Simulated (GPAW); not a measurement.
Two runs on Mg2Si (Fm-3m).

```xyz
3
Lattice="0.0000 3.1750 3.1750 3.1750 0.0000 3.1750 3.1750 3.1750 0.0000" Properties=species:S:1:pos:R:3 pbc="T T T"
Mg    1.5875    1.5875    1.5875
Mg    4.7625    4.7625    4.7625
Si    0.0000    0.0000    0.0000
```

The cell and positions come from the Crystallography Open Database and are kept as given unless a step says otherwise.

The first (GPAW, G0W0 on PBE, PAW, 4×4×4 mesh, 351 bands, screening to 180 eV, Godby-Needs plasmon pole) moved the gap on the mesh from 0.20 eV to 0.61 eV.

**Question.** What gap does the second give (GPAW, one-shot HSE06 on PBE, PAW, 4×4×4 mesh, static)?

0.67 eV, that is +0.05 eV from the first. A hybrid holds a fixed share of exchange, and no screening is computed.

The 4×4×4 mesh is coarse for this cell, which bears on the long-range parts of exchange and screening.

Wall times in the study that this comes from, which may hold more runs than are used here (GPAW, Mg2Si, 3 atoms, cutoff 450 eV), all on 8 MPI ranks of Intel Xeon Platinum 8259CL at 2.50GHz (Skylake/Cascade Lake), shared host:

| run | level | k-mesh | bands | screening cutoff | frequencies | wall time |
| --- | --- | --- | --- | --- | --- | --- |
| SCF | PBE | 6×6×6 | – | – | – | 7 s |
| states at fixed density | PBE | 4×4×4 | 765 | – | – | 9.2 s |
| G0W0 | PBE | 4×4×4 | 351 | 180 eV | plasmon pole | 3.3 min |
| hybrid levels | HSE06 on PBE | 4×4×4 | – | – | – | 5.5 s |

Each time is that of one step. Some steps read the files of earlier runs, which need not all be listed here.

[Paths, hosts, dates, memory and timing lines, banners, echoed tables and standing remarks are left out of the program output.]

[Logs are printed without paths, hosts, clocks, repeated set-up lines and the standing remarks that a program may print on its own settings, such as how far it seeks lower states.]

[Runs of the session that timed out or met a known fault of the program may be left out.]

[Hosts, paths, dates, database ids (printed as entryN), source tags and the programs' standing remarks are cut or masked in the printed files.]
